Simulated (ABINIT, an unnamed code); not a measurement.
# K2Se (Fm-3m): G0W0 with ABINIT, start to end, part 2 of 3

Aim: the G0W0 gap of K2Se (Fm-3m) on LDA, step by step.

ABINIT 10.8.3; LDA and many-body steps on it, plane waves. Known limits of the many-body steps: not at the basis limit; no spin-orbit coupling; coarse k mesh.

So far. Step 2 (Ground state): The gap is indirect, with the least direct gap 0.14 eV higher.

### Step 3. Bands along the symmetry lines

Level of this step: DFT, LDA, plane waves, norm-conserving pseudopotentials (ABINIT).

Levels along a band path, at the cheap level, show where the edges lie and whether the meshes to come will hold them.

File run.abi:

```
acell 3*1.0 Angstrom
rprim 
  -0.000000000000 3.838000000000 3.838000000000
  3.838000000000 -0.000000000000 3.838000000000
  3.838000000000 3.838000000000 -0.000000000000
ntypat 2
znucl 19 34
natom 3
typat 1 1 2
xred 
  0.250000000000 0.250000000000 0.250000000000
  0.750000000000 0.750000000000 0.750000000000
  0.000000000000 0.000000000000 0.000000000000
pp_dirpath "pseudos"
pseudos "K.upf, Se.upf"
ecut 48
iscf -2
irdden 1
kptopt 0
nkpt 50
kpt 
  0.00000000 0.00000000 0.00000000
  0.06250000 0.00000000 0.06250000
  0.12500000 0.00000000 0.12500000
  0.18750000 0.00000000 0.18750000
  0.25000000 0.00000000 0.25000000
  0.31250000 0.00000000 0.31250000
  0.37500000 0.00000000 0.37500000
  0.43750000 0.00000000 0.43750000
  0.50000000 0.00000000 0.50000000
  0.51562500 0.03125000 0.51562500
  0.53125000 0.06250000 0.53125000
  0.54687500 0.09375000 0.54687500
  0.56250000 0.12500000 0.56250000
  0.57812500 0.15625000 0.57812500
  0.59375000 0.18750000 0.59375000
  0.60937500 0.21875000 0.60937500
  0.62500000 0.25000000 0.62500000
  0.37500000 0.37500000 0.75000000
  0.32812500 0.32812500 0.65625000
  0.28125000 0.28125000 0.56250000
  0.23437500 0.23437500 0.46875000
  0.18750000 0.18750000 0.37500000
  0.14062500 0.14062500 0.28125000
  0.09375000 0.09375000 0.18750000
  0.04687500 0.04687500 0.09375000
  0.00000000 0.00000000 0.00000000
  0.06250000 0.06250000 0.06250000
  0.12500000 0.12500000 0.12500000
  0.18750000 0.18750000 0.18750000
  0.25000000 0.25000000 0.25000000
  0.31250000 0.31250000 0.31250000
  0.37500000 0.37500000 0.37500000
  0.43750000 0.43750000 0.43750000
  0.50000000 0.50000000 0.50000000
  0.50000000 0.46875000 0.53125000
  0.50000000 0.43750000 0.56250000
  0.50000000 0.40625000 0.59375000
  0.50000000 0.37500000 0.62500000
  0.50000000 0.34375000 0.65625000
  0.50000000 0.31250000 0.68750000
  0.50000000 0.28125000 0.71875000
  0.50000000 0.25000000 0.75000000
  0.50000000 0.21875000 0.71875000
  0.50000000 0.18750000 0.68750000
  0.50000000 0.15625000 0.65625000
  0.50000000 0.12500000 0.62500000
  0.50000000 0.09375000 0.59375000
  0.50000000 0.06250000 0.56250000
  0.50000000 0.03125000 0.53125000
  0.50000000 0.00000000 0.50000000
istwfk *1
nband 28
nbdbuf 2
tolwfr 1e-08
nstep 40
prtwf 0
prtvol 0
indata_prefix "in"
outdata_prefix "out"
tmpdata_prefix "tmp"
```

Run with:

```sh
$ OMP_NUM_THREADS=1 mpirun -n 4 abinit run.abi > log
```

Numbers of over 12 decimals in the logs are rounded to 6 here.

Log:

```text
.Version 10.8.3 of ABINIT. v10.8.2 released Aug 2026.

 Symmetries : space group Fm -3 m (#225); Bravais cF (face-center cubic)
[... echo of the input left out ...]
== DATASET  1 ==================================================================
-   mpi_nproc: 4, omp_nthreads: 1 (-1 if OMP is not activated)

--- !DatasetInfo
iteration_state: {dtset: 1, }
dimensions: {natom: 3, nkpt: 50, mband: 28, nsppol: 1, nspinor: 1, nspden: 1, mpw: 12180, }
cutoff_energies: {ecut:  48.0, pawecutdg:  -1.0, }
electrons: {nelect:   4.20000000E+01, charge:   0.00000000E+00, occopt:   1.00000000E+00, tsmear:   1.00000000E-02, }

 Real(R)+Recip(G) space primitive vectors, cartesian coordinates (Bohr,Bohr^-1):
 R(1)=  0.0000000  7.2527689  7.2527689  G(1)= -0.0689392  0.0689392  0.0689392
 R(2)=  7.2527689  0.0000000  7.2527689  G(2)=  0.0689392 -0.0689392  0.0689392
 R(3)=  7.2527689  7.2527689  0.0000000  G(3)=  0.0689392  0.0689392 -0.0689392
 Unit cell volume ucvol=  7.6302982E+02 bohr^3
 Angles (23,13,12)=  6.00000000E+01  6.00000000E+01  6.00000000E+01 degrees

 getcut: wavevector=  0.0000  0.0000  0.0000  ngfft=  64  64  64
         ecut(hartree)=     48.000   => boxcut(ratio)=   2.00067

--- Pseudopotential description ------------------------------------------------
- K Generated using ONCVPSP code by D. R. Hamann
- 19.00000   9.00000  180309                  znucl, zion, pspdat
12 -1012 2 -1 2170                            pspcod,pspxc,lmax,lloc,mmax
     nproj     2     2     2
  pspatm : epsatm=    8.21740868
         --- l  ekb(1:nproj) -->
             0   10.940065    0.829722
             1    4.437415    0.568178
             2   -3.386874   -1.066382
 pspatm: atomic psp has been read  and splines computed

- Se Generated using ONCVPSP code by D. R. Hamann
- 34.00000  24.00000  180309                  znucl, zion, pspdat
12 -1012 2 -1 1198                            pspcod,pspxc,lmax,lloc,mmax
     nproj     2     2     2
  pspatm : epsatm=   25.89836092
         --- l  ekb(1:nproj) -->
[...]
pspatm: atomic psp has been read  and splines computed

--------------------------------------------------------------------------------

================================================================================
 prteigrs : about to open file out_EIG
 Non-SCF case, kpt    1 (  0.00000  0.00000  0.00000), residuals and eigenvalues=
  2.87E-09  2.23E-09  3.81E-09  9.80E-09  1.44E-09  3.86E-09  8.71E-09  1.93E-09
  8.25E-09  3.90E-09  5.81E-09  3.95E-09  2.84E-09  5.62E-09  2.73E-09  6.14E-09
  6.38E-09  2.30E-09  5.25E-09  4.36E-09  9.25E-09  4.73E-09  5.31E-09  7.90E-09
  5.42E-09  7.88E-09  1.12E-07  6.79E-09
 -7.4594E+00 -5.2557E+00 -5.2557E+00 -5.2557E+00 -1.6063E+00 -1.6063E+00
 -1.6063E+00 -1.6063E+00 -1.6063E+00 -1.0166E+00 -1.0144E+00 -4.2026E-01
 -4.2026E-01 -4.2026E-01 -4.1332E-01 -4.1332E-01 -4.1332E-01 -3.2229E-01
[...]
6.69E-09  9.98E-09  2.21E-07  8.68E-06
[...]
Non-SCF case, kpt    3 (  0.12500  0.00000  0.12500), residuals and eigenvalues=
[...]
Non-SCF case, kpt   49 (  0.50000  0.03125  0.53125), residuals and eigenvalues=
[...]
Non-SCF case, kpt   50 (  0.50000  0.00000  0.50000), residuals and eigenvalues=
[...]
-4.2203E-01 -4.2203E-01 -4.1224E-01 -4.1224E-01 -4.1135E-01 -3.1436E-01
  1.9386E-02  4.8975E-02  4.8975E-02  1.6608E-01  2.2316E-01  2.7701E-01
[...]
--- !ResultsGS
iteration_state: {dtset: 1, }
comment   : Summary of ground state results
lattice_vectors:
- [ -0.0000000,   7.2527689,   7.2527689, ]
- [  7.2527689,  -0.0000000,   7.2527689, ]
- [  7.2527689,   7.2527689,  -0.0000000, ]
lattice_lengths: [  10.25696,   10.25696,   10.25696, ]
lattice_angles: [ 60.000,  60.000,  60.000, ] # degrees, (23, 13, 12)
lattice_volume:   7.6302982E+02
convergence: {deltae:  0.000E+00, res2:  0.000E+00, residm:  9.978E-09, diffor:  0.000E+00, }
etotal    :  -4.01443785E+02
entropy   :   0.00000000E+00
fermie    :   4.89749087E-02
cartesian_stress_tensor: null
pressure_GPa: null
xred      :
- [  2.5000E-01,   2.5000E-01,   2.5000E-01,  K]
- [  7.5000E-01,   7.5000E-01,   7.5000E-01,  K]
- [  0.0000E+00,   0.0000E+00,   0.0000E+00, Se]
cartesian_forces: null
force_length_stats: {min: null, max: null, mean: null, }

 Integrated electronic density in atomic spheres:
 ------------------------------------------------
 Atom  Sphere_radius  Integrated_density
[...]
================================================================================

 ----iterations are completed or convergence reached----

 Mean square residual over all n,k,spin=   53.934E-10; max=  99.779E-10
 reduced coordinates (array xred) for    3 atoms
[...]
0.750000000000      0.750000000000      0.750000000000
       0.000000000000      0.000000000000      0.000000000000

 cartesian coordinates (angstrom) at end:
[...]
length scales=  1.889726125908  1.889726125908  1.889726125908 bohr
              =  1.000000000000  1.000000000000  1.000000000000 angstroms
 prteigrs : about to open file out_EIG
 Eigenvalues (hartree) for nkpt=  50  k points:
 kpt#   1, nband= 28, wtk=  1.00000, kpt=  0.0000  0.0000  0.0000 (reduced coord)
[...]
kpt#   2, nband= 28, wtk=  1.00000, kpt=  0.0625  0.0000  0.0625 (reduced coord)
[...]
kpt#   3, nband= 28, wtk=  1.00000, kpt=  0.1250  0.0000  0.1250 (reduced coord)
[...]
kpt#  49, nband= 28, wtk=  1.00000, kpt=  0.5000  0.0313  0.5313 (reduced coord)
[...]
0.28073    0.30472    0.30704    0.30960
 kpt#  50, nband= 28, wtk=  1.00000, kpt=  0.5000  0.0000  0.5000 (reduced coord)
[...]
-1.60626   -1.01580   -1.01508   -0.42672   -0.42203   -0.42203   -0.41224   -0.41224
  -0.41135   -0.31436    0.01939    0.04897    0.04897    0.16608    0.22316    0.27701
   0.28149    0.30699    0.30699    0.30871

== END DATASET(S) ==============================================================
================================================================================

 -outvars: echo values of variables after computation  --------
            nband          28
             nkpt          50
          spgroup         225
 [... the other variables as echoed above ...]

 Calculation completed.
```

Hardware: 4 MPI ranks of Intel Xeon Platinum 8488C (Sapphire Rapids), shared host.

This step gave:

```yaml
gap: 1.896 eV
k_of_the_valence_top: 0.5, 0, 0.5
k_of_the_conduction_bottom: 0, 0, 0
least_direct_gap: 2.037 eV
```

The gap is 1.896 eV, as in the run before at this level.

Electronic bands along the path, in eV, zero at the top of the highest filled band:

| point | band 18 | band 19 | band 20 | band 21 | band 22 | band 23 | band 24 | band 25 |
| --- | --- | --- | --- | --- | --- | --- | --- | --- |
| Γ | -10.10 | -0.14 | -0.14 | -0.14 | 1.90 | 5.16 | 5.16 | 7.16 |
| halfway | -9.99 | -0.61 | -0.07 | -0.07 | 3.28 | 4.61 | 5.58 | 5.84 |
| X | -9.89 | -0.80 | 0.00 | 0.00 | 3.19 | 4.74 | 6.21 | 6.33 |
| halfway | -9.89 | -0.75 | -0.07 | 0.00 | 3.25 | 4.82 | 6.17 | 6.23 |
| U | -9.89 | -0.60 | -0.24 | 0.00 | 3.44 | 4.94 | 5.93 | 6.21 |
| jump to K | -9.89 | -0.60 | -0.24 | 0.00 | 3.44 | 4.94 | 5.93 | 6.21 |
| halfway | -9.98 | -0.55 | -0.14 | -0.07 | 3.39 | 4.97 | 5.18 | 6.27 |
| Γ | -10.10 | -0.14 | -0.14 | -0.14 | 1.90 | 5.16 | 5.16 | 7.16 |
| halfway | -10.01 | -0.52 | -0.09 | -0.09 | 3.00 | 5.21 | 5.21 | 6.00 |
| L | -9.93 | -0.70 | -0.03 | -0.03 | 4.27 | 4.51 | 5.37 | 5.37 |
| halfway | -9.91 | -0.57 | -0.24 | -0.02 | 3.83 | 4.84 | 5.55 | 5.69 |
| W | -9.89 | -0.42 | -0.42 | -0.02 | 3.43 | 5.34 | 5.34 | 6.14 |
| halfway | -9.89 | -0.70 | -0.13 | -0.01 | 3.30 | 4.90 | 5.92 | 6.41 |
| X | -9.89 | -0.80 | 0.00 | 0.00 | 3.19 | 4.74 | 6.21 | 6.33 |

The electronic bands as a text plot (rows in eV, shown from -8.0 to 6.3 only):

```
    6.0 |     +++++++++++++++++++           +          ++++++++++
    5.4 |++++++++++         +++++++++++++++++++++++++++++++++
    4.8 |  ++++++++++++++++++++++               +    +++    +++++
    4.2 |                                       ++++++
    3.6 |       +++      ++++++++            +++      +++++++
    3.0 |    +++   ++++++        ++         +                ++++
    2.4 |  ++                      ++    +++
    1.8 |++                          ++++
    1.2 |
    0.6 |
    0.0 |********************************************************
   -0.5 |  **************************    ************************
   -1.1 |
   -1.7 |
   -2.3 |
   -2.9 |
   -3.5 |
   -4.1 |
   -4.7 |
   -5.3 |
   -5.9 |
   -6.5 |
   -7.1 |
   -7.7 |
         Γ           X  U|K            Γ         L        W     X
```

### Step 4. Empty states on the mesh, 2×2×2 mesh, 82 bands

The sums over transitions need many empty states on a uniform mesh; this step solves for them.

File run.abi:

```
acell 3*1.0 Angstrom
rprim 
  -0.000000000000 3.838000000000 3.838000000000
  3.838000000000 -0.000000000000 3.838000000000
  3.838000000000 3.838000000000 -0.000000000000
ntypat 2
znucl 19 34
natom 3
typat 1 1 2
xred 
  0.250000000000 0.250000000000 0.250000000000
  0.750000000000 0.750000000000 0.750000000000
  0.000000000000 0.000000000000 0.000000000000
pp_dirpath "pseudos"
pseudos "K.upf, Se.upf"
ecut 48
ngkpt 2 2 2
nshiftk 1
shiftk 0 0 0
kptopt 1
chksymbreak 0
iscf -2
irdden 1
istwfk *1
nband 82
nbdbuf 6
tolwfr 1e-09
nstep 60
prtvol 0
indata_prefix "in"
outdata_prefix "out"
tmpdata_prefix "tmp"
```

Run with:

```sh
$ OMP_NUM_THREADS=1 mpirun -n 3 abinit run.abi > log
```

Log:

```text
.Version 10.8.3 of ABINIT. v10.8.2 released Aug 2026.

 Symmetries : space group Fm -3 m (#225); Bravais cF (face-center cubic)
[... echo of the input left out ...]
== DATASET  1 ==================================================================
-   mpi_nproc: 3, omp_nthreads: 1 (-1 if OMP is not activated)

--- !DatasetInfo
iteration_state: {dtset: 1, }
dimensions: {natom: 3, nkpt: 3, mband: 82, nsppol: 1, nspinor: 1, nspden: 1, mpw: 12150, }
cutoff_energies: {ecut:  48.0, pawecutdg:  -1.0, }
electrons: {nelect:   4.20000000E+01, charge:   0.00000000E+00, occopt:   1.00000000E+00, tsmear:   1.00000000E-02, }

 Real(R)+Recip(G) space primitive vectors, cartesian coordinates (Bohr,Bohr^-1):
 R(1)=  0.0000000  7.2527689  7.2527689  G(1)= -0.0689392  0.0689392  0.0689392
 R(2)=  7.2527689  0.0000000  7.2527689  G(2)=  0.0689392 -0.0689392  0.0689392
 R(3)=  7.2527689  7.2527689  0.0000000  G(3)=  0.0689392  0.0689392 -0.0689392
 Unit cell volume ucvol=  7.6302982E+02 bohr^3
 Angles (23,13,12)=  6.00000000E+01  6.00000000E+01  6.00000000E+01 degrees

 getcut: wavevector=  0.0000  0.0000  0.0000  ngfft=  64  64  64
         ecut(hartree)=     48.000   => boxcut(ratio)=   2.00067

--- Pseudopotential description ------------------------------------------------
- K Generated using ONCVPSP code by D. R. Hamann
- 19.00000   9.00000  180309                  znucl, zion, pspdat
12 -1012 2 -1 2170                            pspcod,pspxc,lmax,lloc,mmax
     nproj     2     2     2
  pspatm : epsatm=    8.21740868
         --- l  ekb(1:nproj) -->
             0   10.940065    0.829722
             1    4.437415    0.568178
             2   -3.386874   -1.066382
 pspatm: atomic psp has been read  and splines computed

- Se Generated using ONCVPSP code by D. R. Hamann
- 34.00000  24.00000  180309                  znucl, zion, pspdat
12 -1012 2 -1 1198                            pspcod,pspxc,lmax,lloc,mmax
     nproj     2     2     2
  pspatm : epsatm=   25.89836092
         --- l  ekb(1:nproj) -->
[...]
pspatm: atomic psp has been read  and splines computed

--------------------------------------------------------------------------------

================================================================================
 prteigrs : about to open file out_EIG
 Non-SCF case, kpt    1 (  0.00000  0.00000  0.00000), residuals and eigenvalues=
  3.72E-10  2.25E-10  1.57E-10  3.04E-10  3.02E-10  3.85E-10  3.30E-10  2.97E-10
  3.61E-10  3.28E-10  2.46E-10  1.74E-10  1.96E-10  5.99E-10  2.68E-10  7.70E-10
  9.28E-10  3.80E-10  2.51E-10  3.38E-10  8.31E-10  9.68E-10  2.22E-10  3.79E-10
[...]
7.46E-06  8.16E-06
 -7.4594E+00 -5.2557E+00 -5.2557E+00 -5.2557E+00 -1.6063E+00 -1.6063E+00
 -1.6063E+00 -1.6063E+00 -1.6063E+00 -1.0166E+00 -1.0144E+00 -4.2026E-01
 -4.2026E-01 -4.2026E-01 -4.1332E-01 -4.1332E-01 -4.1332E-01 -3.2229E-01
[...]
9.7926E-01  9.7926E-01  9.7926E-01  1.0121E+00  1.0909E+00  1.0909E+00
  1.0909E+00  1.1730E+00  1.1730E+00  1.1730E+00  1.1846E+00  1.1846E+00
  1.1846E+00  1.2689E+00  1.2690E+00  1.2690E+00
 prteigrs : prtvol=0 or 1, do not print more k-points.

--- !ResultsGS
iteration_state: {dtset: 1, }
comment   : Summary of ground state results
lattice_vectors:
- [ -0.0000000,   7.2527689,   7.2527689, ]
- [  7.2527689,  -0.0000000,   7.2527689, ]
- [  7.2527689,   7.2527689,  -0.0000000, ]
lattice_lengths: [  10.25696,   10.25696,   10.25696, ]
lattice_angles: [ 60.000,  60.000,  60.000, ] # degrees, (23, 13, 12)
lattice_volume:   7.6302982E+02
convergence: {deltae:  0.000E+00, res2:  0.000E+00, residm:  9.677E-10, diffor:  0.000E+00, }
etotal    :  -4.01443785E+02
entropy   :   0.00000000E+00
fermie    :   4.89749087E-02
cartesian_stress_tensor: null
pressure_GPa: null
xred      :
- [  2.5000E-01,   2.5000E-01,   2.5000E-01,  K]
- [  7.5000E-01,   7.5000E-01,   7.5000E-01,  K]
- [  0.0000E+00,   0.0000E+00,   0.0000E+00, Se]
cartesian_forces: null
force_length_stats: {min: null, max: null, mean: null, }

 Integrated electronic density in atomic spheres:
 ------------------------------------------------
 Atom  Sphere_radius  Integrated_density
[...]
================================================================================

 ----iterations are completed or convergence reached----

 Mean square residual over all n,k,spin=   43.121E-11; max=  96.771E-11
 reduced coordinates (array xred) for    3 atoms
[...]
0.750000000000      0.750000000000      0.750000000000
       0.000000000000      0.000000000000      0.000000000000

 cartesian coordinates (angstrom) at end:
    1      1.919000     1.919000     1.919000
    2      5.757000     5.757000     5.757000
    3      0.000000     0.000000     0.000000
 length scales=  1.889726125908  1.889726125908  1.889726125908 bohr
              =  1.000000000000  1.000000000000  1.000000000000 angstroms
 prteigrs : about to open file out_EIG
 Eigenvalues (hartree) for nkpt=   3  k points:
 kpt#   1, nband= 82, wtk=  0.12500, kpt=  0.0000  0.0000  0.0000 (reduced coord)
[...]
0.95489    0.97650    0.97926    0.97926    0.97926    1.01211    1.09090    1.09090
   1.09090    1.17302    1.17302    1.17302    1.18464    1.18464    1.18464    1.26891
   1.26895    1.26898
 prteigrs : prtvol=0 or 1, do not print more k-points.

== END DATASET(S) ==============================================================
================================================================================

 -outvars: echo values of variables after computation  --------
            nband          82
             nkpt           3
          spgroup         225
 [... the other variables as echoed above ...]

 Calculation completed.
```

Hardware: 3 MPI ranks.

This step gave:

```yaml
gap: 1.896 eV
k_of_the_valence_top: 0.5, 0.5, 0
k_of_the_conduction_bottom: 0, 0, 0
least_direct_gap: 2.037 eV
k_points_computed: 3
lowest_point_of_the_top_converged_band_above_the_valence_top: 30.59 eV
```

On this mesh the gap is 1.896 eV.

### Step 5. Screening, 2×2×2 mesh, 76 bands, screening to 98 eV

The RPA dielectric matrix is built and inverted for each q.

This step: RPA screening on LDA, plane waves, norm-conserving pseudopotentials.

run.abi, as its differences from that of step 4:

```diff
@@ -21,10 +21,11 @@
 chksymbreak 0
-iscf -2
-irdden 1
 istwfk *1
-nband 82
-nbdbuf 6
-tolwfr 1e-09
-nstep 60
-prtvol 0
+occopt 1
+irdwfk 1
+optdriver 3
+nband 76
+ecuteps 3.6
+inclvkb 2
+awtr 1
+symchi 1
 indata_prefix "in"
```

Run with:

```sh
$ OMP_NUM_THREADS=1 mpirun -n 4 abinit run.abi > log
```

Log:

```text
.Version 10.8.3 of ABINIT. v10.8.2 released Aug 2026.

 Symmetries : space group Fm -3 m (#225); Bravais cF (face-center cubic)
[... echo of the input left out ...]
== DATASET  1 ==================================================================
-   mpi_nproc: 4, omp_nthreads: 1 (-1 if OMP is not activated)

--- !DatasetInfo
iteration_state: {dtset: 1, }
dimensions: {natom: 3, nkpt: 3, mband: 76, nsppol: 1, nspinor: 1, nspden: 1, mpw: 12150, }
cutoff_energies: {ecut:  48.0, pawecutdg:  -1.0, }
electrons: {nelect:   4.20000000E+01, charge:   0.00000000E+00, occopt:   1.00000000E+00, tsmear:   1.00000000E-02, }

 SCREENING: Calculation of the susceptibility and dielectric matrices

 Based on a program developped by R.W. Godby, V. Olevano, G. Onida, and L. Reining.
 Incorporated in ABINIT by V. Olevano, G.-M. Rignanese, and M. Torrent.
.Using double precision arithmetic ; gwpc =  8

[... cell and pseudopotentials left out ...]
--------------------------------------------------------------------------------

 ==== K-mesh for the wavefunctions ====
 Number of points in the irreducible wedge :     3
[... list of points left out ...]
 Together with 48 symmetry operations and time-reversal symmetry
 yields     8 points in the full Brillouin Zone.

 ==== Q-mesh for the screening function ====
 Number of points in the irreducible wedge :     3
[... list of points left out ...]
 Together with 48 symmetry operations and time-reversal symmetry
 yields     8 points in the full Brillouin Zone.

 setmesh: FFT mesh size selected  =    45x   45x   45
          total number of points  =        91125

 vcoul_init : cutoff-mode = AUXILIARY_FUNCTION
 q-points for optical limit:   1
     1)      0.000010    0.000020    0.000030

- screening: taking advantage of time-reversal symmetry
- Maximum band index for partially occupied states nbvw = 21
- Remaining bands to be divided among processors   nbcw = 55
- Number of bands treated by each node ~13

 Number of electrons calculated from density =   42.0000; Expected =   42.0000
 average of density, n =  0.055044
 r_s =    1.6308
 omega_plasma =   22.6313 [eV]

 calculating chi0 at frequencies [eV] :
  1    0.000000E+00    0.000000E+00
  2    0.000000E+00    2.263130E+01

--------------------------------------------------------------------------------
  q-point number  1        q = ( 0.000000, 0.000000, 0.000000) [r.l.u.]
--------------------------------------------------------------------------------
[... chi0 elements left out ...]
 For q-point:  0.000010 0.000020 0.000030
  dielectric constant =   4.5272
  dielectric constant without local fields =   5.5581

  Average fulfillment of the sum rule on Im[epsilon] for q-point    1 :     33.86  [%]
[... wings left out ...]
  q-point number  2        q = ( 0.500000, 0.000000, 0.000000) [r.l.u.]
--------------------------------------------------------------------------------
[... chi0 elements left out ...]
  Average fulfillment of the sum rule on Im[epsilon] for q-point    2 :     38.75  [%]

 [... 1 further q-points ...]
```

Hardware: 4 MPI ranks.

Numbers from this step:

| Quantity | Value |
| --- | --- |
| ε∞ with local fields, on this mesh, along the program's q direction | 4.527 |
| the same without local fields | 5.558 |
| plasma frequency | 22.63 eV |
| plane waves in the screening matrix | 259 |

Local fields lower ε∞ by 19 %. On a Γ-centred mesh this coarse the value itself is usually too large, while a short band sum pulls it down.

[end of part 2 of 3]

[Paths, hosts, dates, memory and timing lines, banners, echoed tables and standing remarks are left out of the program output.]

[Logs are printed without paths, hosts, clocks, repeated set-up lines and the standing remarks that a program may print on its own settings, such as how far it seeks lower states.]

[Runs of the session that timed out or met a known fault of the program may be left out.]

[Hosts, paths, dates, database ids (printed as entryN), source tags and the programs' standing remarks are cut or masked in the printed files.]

[G0W0 gaps are taken among the corrected bands and points alone; a level outside them can change the order at an edge.]

[Where the unnamed code stands beside ABINIT at settings called matched, ABINIT's density can come from a denser mesh and the files from another edition; pairs whose starting gaps differed by over 0.03 eV were left out, so agreement reads better than it is.]
